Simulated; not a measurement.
## The hydrogen on a lattice site H_S in CdS (F-43m) at charge +1

One charge state (+1) of a hydrogen on a lattice site in CdS (F-43m), run in a cell of 54 host atoms with 1 S taken out and 1 H put in.

Calculated with an electronic-structure code; plane-wave PAW DFT, r2SCAN and PBEsol; relaxation and single points of a defect supercell at fixed charge in a uniform background.

## (1) The structure

The cell holds 54 atoms: 27 Cd, 26 S and 1 H. Cell: a = 12.471 Å, b = 12.471 Å, c = 12.471 Å, α = 60.0°, β = 60.0°, γ = 60.0°. It derives from CdS (space group F-43m). Nearest the centre at fractional (0.250, 0.583, 0.583): H10 at 0.00 Å, Cd35 at 2.55 Å, Cd29 at 2.55 Å, Cd17 at 2.55 Å, Cd33 at 2.55 Å, S12 at 4.16 Å, S16 at 4.16 Å, S26 at 4.16 Å. The cell carries charge +1.

Coordinates:

```xyz
54
Lattice="0.0000 8.8180 8.8180 8.8180 0.0000 8.8180 8.8180 8.8180 0.0000" Properties=species:S:1:pos:R:3 pbc="T T T"
Cd    0.0000    0.0000    0.0000
S     4.4090    4.4090    4.4090
Cd    2.9393    2.9393    0.0000
S     7.3484    7.3484    4.4090
Cd    5.8787    5.8787    0.0000
S    10.2877   10.2877    4.4090
Cd    2.9393    0.0000    2.9393
S     7.3484    4.4090    7.3484
Cd    5.8787    2.9393    2.9393
H    10.2877    7.3484    7.3484
Cd    8.8180    5.8787    2.9393
S    13.2270   10.2877    7.3484
Cd    5.8787    0.0000    5.8787
S    10.2877    4.4090   10.2877
Cd    8.8180    2.9393    5.8787
S    13.2270    7.3484   10.2877
Cd   11.7574    5.8787    5.8787
S    16.1664   10.2877   10.2877
Cd    0.0000    2.9393    2.9393
S     4.4090    7.3484    7.3484
Cd    2.9393    5.8787    2.9393
S     7.3484   10.2877    7.3484
Cd    5.8787    8.8180    2.9393
S    10.2877   13.2270    7.3484
Cd    2.9393    2.9393    5.8787
S     7.3484    7.3484   10.2877
Cd    5.8787    5.8787    5.8787
S    10.2877   10.2877   10.2877
Cd    8.8180    8.8180    5.8787
S    13.2270   13.2270   10.2877
Cd    5.8787    2.9393    8.8180
S    10.2877    7.3484   13.2270
Cd    8.8180    5.8787    8.8180
S    13.2270   10.2877   13.2270
Cd   11.7574    8.8180    8.8180
S    16.1664   13.2270   13.2270
Cd    0.0000    5.8787    5.8787
S     4.4090   10.2877   10.2877
Cd    2.9393    8.8180    5.8787
S     7.3484   13.2270   10.2877
Cd    5.8787   11.7574    5.8787
S    10.2877   16.1664   10.2877
Cd    2.9393    5.8787    8.8180
S     7.3484   10.2877   13.2270
Cd    5.8787    8.8180    8.8180
S    10.2877   13.2270   13.2270
Cd    8.8180   11.7574    8.8180
S    13.2270   16.1664   13.2270
Cd    5.8787    5.8787   11.7574
S    10.2877   10.2877   16.1664
Cd    8.8180    8.8180   11.7574
S    13.2270   13.2270   16.1664
Cd   11.7574   11.7574   11.7574
S    16.1664   16.1664   16.1664
```

Screening for the image-charge correction: ε∞ = 6.49, ε0 = 10.34, computed on the host (DFPT, PBEsol, on the r2SCAN cell), and a cell off the functional's own equilibrium shifts the ionic part.

The cell's shortest repeat is 12.5 Å.

## (2) Geometry, r2SCAN

Random displacements of about 0.05 Å break the site symmetry at the start, so that the relaxation can reach a distorted minimum if there is one. Forces are taken at one point at (¼, ¼, ¼). The cell holds 1 electron fewer than the neutral one, with a uniform background that keeps it neutral on the whole.

Input file qp1.relax/input.yaml:

```yaml
crystal:
  lattice:
    - [0.0, 2.93934323, 2.93934323]
    - [2.93934323, 0.0, 2.93934323]
    - [2.93934323, 2.93934323, 0.0]
  atoms:
    - { symbol: Cd, position: [0.0, 0.0, 0.0] }
    - { symbol: S, position: [0.75, 0.75, 0.75] }
  supercell: [3, 3, 3]
  defects: [{ substitution: { at: 9, symbol: H } }]
total_charge: 1
basis:
  ecutwfc: 500
  xc_grid: 2
hamiltonian:
  xc: r2scan
  pseudopotentials: { kind: paw, paw: { folder: soft_1 } }
kpoints:
  mp_grid: { grid: [1, 1, 1], shift: [0.25, 0.25, 0.25] }
scf:
  occupations: { method: fixed }
  max_iter: 100
output:
  forces: true
  charged_corrections: { epsilon: 6.49, static_epsilon: 10.34 }
relax:
  f_tol: 0.02
  max_steps: 80
  random_displacement: { amplitude: 0.05, seed: 2814 }
checkpoint:
  write: "../qp1.relax.run"
  compress: false
  write_wavefunctions: true
  write_every: 100000
```

Launch:

```
$ dft run input.yaml --threads 32 --pin off --max-ram 56524MiB --backend cuda --events-out ev --progress --plain --runs-dir out --max-vram 78GiB
```

Log:

```text
[... repeated set-up lines and file paths are left out, and long positions are rounded to six places ...]
Engine: dft, aarch64-unknown-linux-gnu
[...]
Pseudopotential: Cd, paw, valence charge 20, recommended cutoff 500 eV (meta_gga), soft_1/Cd.paw
Pseudopotential: S, paw, valence charge 6, recommended cutoff 500 eV (meta_gga), soft_1/S.paw
Pseudopotential: H, paw, valence charge 1, recommended cutoff 500 eV (meta_gga), soft_1/H.paw
Functional definition: r2SCAN
[...]
Crystal: 54 atoms, lattice volume = 1371.338 Å³
Basis set: ecut = 500 eV, 34717 PW (Γ), exchange–correlation on 192×192×192 points (8 copies of the dense FFT grid, shifted against one another)
Bands: 418, of which v1, the nominal top of the filled ones, is band 348 counted from 1 (347 counted from 0)
[...]
k-points: 1
[...]
SCF 1 converged in 7 iterations: F = -246855.548337 eV  dr2 = 6.31e-6
[...]
relax step   1: F+E_penalty+E_count = -246855.54833675 eV  Δ(F+E_penalty+E_count) = +0.000e0 eV  max|allowed force component| = 5.874e-1 eV/Å  Δτ_max = 0.0000 Å  (7 SCF iters, dr2 threshold 1.00e-5 eV [...]
[... the SCF cycles and remarks between the steps are left out from here to the last step ...]
relax step   9: F+E_penalty+E_count = -246856.38813004 eV  Δ(F+E_penalty+E_count) = -1.609e-2 eV  max|allowed force component| = 4.843e-2 eV/Å  Δτ_max = 0.0658 Å  (6 SCF iters, dr2 threshold 1.75e-5 e [...]
relax step  10: F+E_penalty+E_count = -246856.38930111 eV  Δ(F+E_penalty+E_count) = -1.171e-3 eV  max|allowed force component| = 4.294e-2 eV/Å  Δτ_max = 0.0141 Å  (7 SCF iters, accepted)
[...]
relax step  12: F+E_penalty+E_count = -246856.38993235 eV  Δ(F+E_penalty+E_count) = -6.312e-4 eV  max|allowed force component| = 9.510e-3 eV/Å  Δτ_max = 0.0054 Å  (7 SCF iters, accepted)
[...]
SCF converged after 2 iterations
[...]
--- Relaxed structure (12 steps of the walk, 11 accepted, 0 SCFs on fresh bases) ---
[...]
```

It took 11 s on 1 × NVIDIA GB200 with 32 threads of Arm Neoverse V2, shared host; peak memory 2.1 GiB.

Step by step:

| step | energy less that of the first step (eV) | largest force component (eV/Å) |
| --- | --- | --- |
| 1 | 0.0000 | 0.5874 |
| 2 | -0.4741 | 0.1621 |
| 3 | -0.5135 | 0.0980 |
| 4 | -0.5322 | 0.1544 |
| 5 | -0.6085 | 0.1806 |
| 6 | -0.6979 | 0.2659 |
| 7 | -0.7649 | 0.2333 |
| 8 | -0.8237 | 0.1756 |
| 9 | -0.8398 | 0.0484 |
| 10 | -0.8410 | 0.0429 |
| 11 | -0.8389 | 0.0443 |
| 12 | -0.8416 | 0.0095 |

Relaxation step 11 was tried and not accepted.

The atoms that moved most (Å, from the sites as typed, ahead of the random displacement, the mean shift of all atoms taken out):

| atom | dx | dy | dz | length |
| --- | --- | --- | --- | --- |
| H10 | -0.651 | 0.003 | 0.003 | 0.651 |
| Cd35 | 0.347 | 0.312 | 0.312 | 0.562 |
| Cd17 | 0.317 | -0.301 | -0.301 | 0.530 |
| Cd29 | 0.038 | -0.200 | 0.200 | 0.285 |
| Cd33 | 0.038 | 0.199 | -0.199 | 0.285 |
| S6 | -0.079 | -0.099 | 0.103 | 0.163 |
| S14 | -0.078 | 0.103 | -0.099 | 0.163 |
| Cd31 | 0.071 | 0.061 | 0.007 | 0.094 |

The largest force component ends at 0.0095 eV/Å, within the tolerance of 0.02 eV/Å. The energy fell by 0.84 eV, counted from the randomly displaced start.

Neighbours of H10 at the end:

| atom | distance (Å) |
| --- | --- |
| Cd29 | 1.958 |
| Cd33 | 1.958 |
| Cd17 | 3.497 |
| Cd35 | 3.525 |
| S8 | 3.669 |
| S4 | 3.669 |
| S26 | 3.673 |
| S22 | 3.673 |

## (3) Single point

The relaxed structure is kept and the sampling changed to a 2×2×2 shifted mesh. This run also reports how far each state near the gap is spread.

The sampling is now a 2×2×2 shifted mesh.

Input file qp1.point/input.yaml:

```yaml
crystal:
  checkpoint: "../qp1.relax.run"
  host: checkpoint
total_charge: 1
basis:
  ecutwfc: 500
  xc_grid: 2
hamiltonian:
  xc: r2scan
  pseudopotentials: { kind: paw, paw: { folder: soft_1 } }
kpoints:
  mp_grid: { grid: [2, 2, 2], shift: [0.5, 0.5, 0.5] }
scf:
  occupations: { method: fermi_dirac, width: 0.01 }
  max_iter: 100
output:
  forces: true
  eigenvalues: true
  charged_corrections:
    epsilon: 6.49
    static_epsilon: 10.34
    defect_position: [0.25, 0.583333, 0.583333]
  eigenstates: { localisation: true }
  populations: true
  band_densities: [{ bands: [v1, v1] }, { bands: [c1, c1] }]
  write_density: true
  write_potential: true
  volumetric_format: npy
  elf: true
checkpoint:
  read: "../qp1.relax.run"
  write: "../qp1.point.run"
  compress: false
  write_wavefunctions: false
  write_every: 100000
```

Log:

```text
crystal.checkpoint: the structure is that of <dir>, a `relax` run, at its step 12: its result, under r2scan at a charge of 1 e; 54 atoms read, 0 with a starting moment; crystal.structure_sha256 for th [...]
[...]
Crystal: 54 atoms, lattice volume = 1371.338 Å³
Basis set: ecut = 500 eV, 34717 PW (Γ), exchange–correlation on 192×192×192 points (8 copies of the dense FFT grid, shifted against one another)
Bands: 418, of which v1, the nominal top of the filled ones, is band 348 counted from 1 (347 counted from 0)
[...]
SCF iter   2: F=—  HF=-246857.867086 eV  |F-HF|=—  |Δ(HF+E_count)|=   8.59e-3  Δρ=7.40e-4  dr2=9.39e-3  dr2_τ=2.01e-4  ethr=6.07e-6  ⟨swp⟩=2.0  Hψ=2071  notcnv=0  defer=257
[...]
SCF iter   5: F=—  HF=-246857.885095 eV  |F-HF|=—  |Δ(HF+E_count)|=   1.89e-2  Δρ=1.77e-5  dr2=4.07e-6  dr2_τ=1.14e-7  ethr=4.91e-9  ⟨swp⟩=2.0  Hψ=2699  notcnv=0  defer=257
SCF iter   6: F=—  HF=-246857.885095 eV  |F-HF|=—  |Δ(HF+E_count)|=   6.42e-7  Δρ=6.87e-6  dr2=6.38e-7  dr2_τ=4.30e-8  ethr=5.84e-10  ⟨swp⟩=2.0  Hψ=2807  notcnv=0  defer=257
[...]
SCF 1 converged in 7 iterations: F = -246857.885095 eV  dr2 = 5.31e-8
[...]
SCF converged after 7 iterations
[...]
--- Löwdin populations: 54 sites ---
[...]
spilling = 0.006964 (of n_electrons = 696.000000)
--- Band densities, each state counted as filled ---
[...]
```

It took 5.9 s on 1 × NVIDIA GB200 with 32 threads; peak memory 2.8 GiB.

Under r2SCAN at a 2×2×2 shifted mesh the largest force component on this structure is 0.05 eV/Å.

States next to the filling edge at the first k-point, on the run's own zero (eigenstates.tsv). The participation number counts the atoms that a state is spread over, of 54; bands count from 0.

| spin | band | energy (eV) | occupation | participation | largest share on | share |
| --- | --- | --- | --- | --- | --- | --- |
| both | 342 | 5.647 | 2.00 | 31.7 | S6 | 0.05 |
| both | 343 | 5.710 | 2.00 | 35.5 | S38 | 0.06 |
| both | 344 | 5.779 | 2.00 | 34.1 | S22 | 0.05 |
| both | 345 | 5.793 | 2.00 | 36.3 | S6 | 0.05 |
| both | 346 | 6.105 | 2.00 | 32.5 | S20 | 0.05 |
| both | 347 | 6.114 | 2.00 | 33.3 | S20 | 0.05 |
| both | 348 | 8.203 | 0.00 | 51.2 | Cd35 | 0.04 |
| both | 349 | 9.234 | 0.00 | 28.7 | Cd35 | 0.13 |
| both | 350 | 9.360 | 0.00 | 12.2 | Cd29 | 0.17 |
| both | 351 | 9.488 | 0.00 | 15.3 | Cd17 | 0.21 |
| both | 352 | 9.645 | 0.00 | 42.3 | Cd35 | 0.06 |

Under r2SCAN at the first k-point of a 2×2×2 shifted mesh, the highest filled state is spread over 33 of 54 atoms, and the lowest empty one, 2.09 eV above it, is spread over 51 of 54 atoms.

## (4) Single point on the relaxed structure, PBEsol

PBEsol on the same structure is run to see how far the result rests on the functional, though not on the errors that semilocal functionals share.

Input file qp1.pbesol/input.yaml:

```yaml
crystal:
  checkpoint: "../qp1.relax.run"
  host: checkpoint
total_charge: 1
basis:
  ecutwfc: 420
  xc_grid: 2
hamiltonian:
  xc: pbesol
  pseudopotentials: { kind: paw, paw: { folder: soft_1 }, xc_functional: pbe }
kpoints:
  mp_grid: { grid: [2, 2, 2], shift: [0.5, 0.5, 0.5] }
scf:
  occupations: { method: fermi_dirac, width: 0.01 }
  max_iter: 100
output:
  forces: true
  eigenvalues: true
  charged_corrections:
    epsilon: 6.49
    static_epsilon: 10.34
    defect_position: [0.25, 0.583333, 0.583333]
checkpoint:
  write: "../qp1.pbesol.run"
  compress: false
  write_wavefunctions: false
  write_every: 100000
```

Log:

```text
[...]
Crystal: 54 atoms, lattice volume = 1371.338 Å³
Basis set: ecut = 420 eV, 26813 PW (Γ), exchange–correlation on 180×180×180 points (8 copies of the dense FFT grid, shifted against one another)
[...]
SCF iter   2: F=—  HF=-244033.457197 eV  |F-HF|=—  |Δ(HF+E_count)|=    2.22e0  Δρ=1.31e-2  dr2=2.07e0  ethr=1.34e-3  ⟨swp⟩=2.0  Hψ=2803  notcnv=0  defer=257
[...]
automatic band count: iteration 3 solves 403 bands in place of 418: the levels show a gap, and the empty bands left out lie too high to hold charge; the band table lists the bands solved (type scf.n_e [...]
[...]
SCF iter   7: F=—  HF=-244033.212921 eV  |F-HF|=—  |Δ(HF+E_count)|=   1.61e-2  Δρ=3.00e-5  dr2=1.24e-5  ethr=1.76e-8  ⟨swp⟩=2.0  Hψ=2807  notcnv=0  defer=197
SCF iter   8: F=—  HF=-244033.230571 eV  |F-HF|=—  |Δ(HF+E_count)|=   1.76e-2  Δρ=1.62e-5  dr2=3.53e-6  ethr=1.78e-9  ⟨swp⟩=2.0  Hψ=2807  notcnv=0  defer=197
[...]
SCF 1 converged in 10 iterations: F = -244033.230573 eV  dr2 = 6.45e-8
[...]
SCF converged after 10 iterations
[...]
```

Wall time 2.5 s (1 × NVIDIA GB200 with 32 threads); peak memory 1.4 GiB.

Under PBEsol at a 2×2×2 shifted mesh the largest force component on this structure is 0.10 eV/Å, so it isn't at rest in these settings. Filled and empty levels lie 1.59 eV apart.

From the caveats of place-levels on the r2SCAN run of this state at a 2×2×2 shifted mesh, each cut to its opening words:

- charge +1: it parts from the run at its places by a charge that spreads by about 3.1 Å along one vector (1.8 Å or more is wide), by its potential at epsilon 6.49, taken [...]
- charge +1: its alignment with the host at atomic sites is doubtful: the mean over the far sites moves by -0.0807 eV from their farther parts to their nearer, more than [...]

## (5) Results

| Item | Value |
| --- | --- |
| charge | +1 |
| total moment | none, the run has no spin polarisation |
| energy gained in the first finished relaxation of this state as set up | 0.84 eV, from the randomly displaced start |
| largest displacement from the ideal sites (r2SCAN) | 0.65 Å |
| neighbours of H10 (r2SCAN) | Cd 1.96, Cd 1.96, Cd 3.50, Cd 3.52, S 3.67, S 3.67, S 3.67, S 3.67 Å |
| move of H10 off its site | 0.65 Å |
| highest filled state at the first k-point | spread over 33 of 54 atoms |
| lowest empty state at the first k-point | 2.09 eV above it, spread over 51 of 54 atoms |

**Reading.** At charge +1 the cell relaxes by 0.84 eV from its start (a figure that depends in part on that start) in its first finished relaxation; after the last one (r2SCAN) atoms stand up to 0.65 Å from the ideal sites; at the first k-point the highest filled state is spread over 33 of 54 atoms and the lowest empty one lies 2.09 eV above it. place-levels (r2SCAN) holds charge +1 at 0 μB, and puts (+2/+1) at 0.00 eV (with band filling) and (+1/0) at 1.55 eV (with band filling) above the valence top, with a gap of 1.54 eV. The energy fell by 0.842 eV from the randomly displaced start; against the sites as typed, H10 ends farthest off, by 0.65 Å, once the mean shift is taken out. H10 ends 0.65 Å from where it was put, so the defect's name tells the start alone. Against a neutral run at the same places, place-levels reads the difference in charge as wide (3.06 Å where it is widest against the cell, wide from 1.76 Å); the carrier so read can be that of either run. What this leaves open: r2SCAN makes the gap too small and tends to spread out bound carriers; spin–orbit coupling, which can matter with heavy atoms, is left out.

[Logs are printed without paths, hosts, clocks, repeated set-up lines and the standing remarks that a program may print on its own settings, such as how far it seeks lower states.]

[Hosts, paths, dates, database ids (printed as entryN), source tags and the programs' standing remarks are cut or masked in the printed files.]

[A defect's name tells the site on which it was built; relaxed atoms can leave that site.]

[For some hosts the program warned that the k-mesh of the response run may be too coarse for force constants and the static dielectric constant; such warnings are not shown here.]
